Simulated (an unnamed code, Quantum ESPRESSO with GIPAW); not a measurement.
# 17O assignment in B2O3

The values are calculated: DFT, PBEsol, plane-wave PAW (pslibrary 1.0.0 recipes), scalar-relativistic, GIPAW shieldings (Quantum ESPRESSO with GIPAW, a patched development version); field gradients by the unnamed code. Shieldings are without the macroscopic shape term, which is common to all sites.

```xyz
10
Lattice="3.9015 -2.3065 0.0000 3.9015 2.3065 0.0000 0.0000 0.0000 4.1290" Properties=species:S:1:pos:R:3 pbc="T T T"
O     1.6270    0.6030    2.3978
O     6.1760   -0.6030    0.3333
O     1.6270   -0.6030    0.3333
O     6.1760    0.6030    2.3978
O     3.9015   -1.1662    0.0060
O     3.9015    1.1662    2.0705
B     6.5152   -0.7352    1.7847
B     1.2878    0.7352    3.8492
B     6.5152    0.7352    3.8492
B     1.2878   -0.7352    1.7847
```

The cell is an entry of the Crystallography Open Database; it need not be the form that is stable at ambient conditions. The coordinates shown are those after relaxation (atoms relaxed).

The O sites:

```tsv
site	atom no.	atoms in cell	site symmetry	surroundings	bonds (Å)
O(1)	1	4	1	tricluster; 3 neighbours	1.50 to 1.51
O(2)	5	2	m	bridging B-O-B, 138°	1.380
```

The lines, in order of position:

```tsv
line	σ_iso (ppm)	relative area	span (ppm)	skew	|C_Q| (MHz)	η_Q
A	189.5	2	21.5	0.58	8.35	0.05
B	183.7	1	34.3	-0.33	7.04	0.20
```

Simulated spectrum: 17O fast MAS, 20 T (115.5 MHz), central transition to second order, lines broadened by 1.5 ppm; the axis counts ppm from the isotropic position of the most shielded site, as −Δσ; rigid lattice, with dipolar and J couplings and satellite transitions left out.

offset (ppm), intensity and a bar:
```
      9.9       0.00 
      6.9       0.00 
      3.8       0.00 
      0.8       0.09 ###
     -2.0       0.22 #######
     -5.0       0.35 ##########
     -5.5       0.36 ###########
     -8.0       0.26 ########
    -10.8       0.74 ######################
    -12.2       1.00 ##############################
    -13.8       0.74 ######################
    -16.9       0.55 #################
    -19.7       0.50 ###############
    -22.7       0.48 ##############
    -25.7       0.53 ################
    -26.9       0.57 #################
    -28.7       0.46 ##############
    -31.5       0.39 ############
    -34.5       0.28 ########
    -37.6       0.29 #########
    -40.3       0.30 #########
    -43.4       0.34 ##########
    -46.4       0.46 ##############
    -48.2       0.66 ####################
    -49.2       0.51 ###############
    -52.2       0.06 ##
    -55.2       0.05 #
    -58.2       0.04 #
    -61.0       0.04 #
    -64.1       0.04 #
    -67.1       0.04 #
    -69.9       0.04 #
    -72.9       0.03 #
    -75.9       0.03 #
    -78.7       0.01 
    -81.7       0.00 
    -84.8       0.00 
    -87.5       0.00
```

Most prominent maxima (ppm: height): -5.5: 0.36, -12.2: 1.00, -26.9: 0.57, -48.2: 0.66.

Assign each line to a crystallographic site.

The calculated assignment is A is O(1) (tricluster; 3 neighbours); B is O(2) (bridging B-O-B, 138°). The areas settle A and B, whose multiplicities are unique. The kinds of oxygen differ: tricluster (O(1)) has σ near 190 ppm and |C_Q| near 8.3 MHz; bridging B-O-B (O(2)) has σ near 184 ppm and |C_Q| near 7.0 MHz.

Wall times in the study that this comes from, which may hold more runs than are used here (PBEsol, B2O3, 10 atoms, k-mesh 4×4×4), on shared hosts:

| program | run | cutoff | hardware | wall time |
| --- | --- | --- | --- | --- |
| unnamed code | SCF and fields at the nuclei | 420 eV | 4 threads of Arm Neoverse V1 | 1.7 s |

Each time is that of one step. Some steps read the files of earlier runs, which need not all be listed here.

[Banner, clock, file and message-heading lines were taken out of the pw.x and gipaw.x logs.]

[Logs are printed without paths, hosts, clocks, repeated set-up lines and the standing remarks that a program may print on its own settings, such as how far it seeks lower states.]

[Hosts, paths, dates, database ids (printed as entryN), source tags and the programs' standing remarks are cut or masked in the printed files.]

[This study's Quantum ESPRESSO runs used a patched development version (8.0dev).]
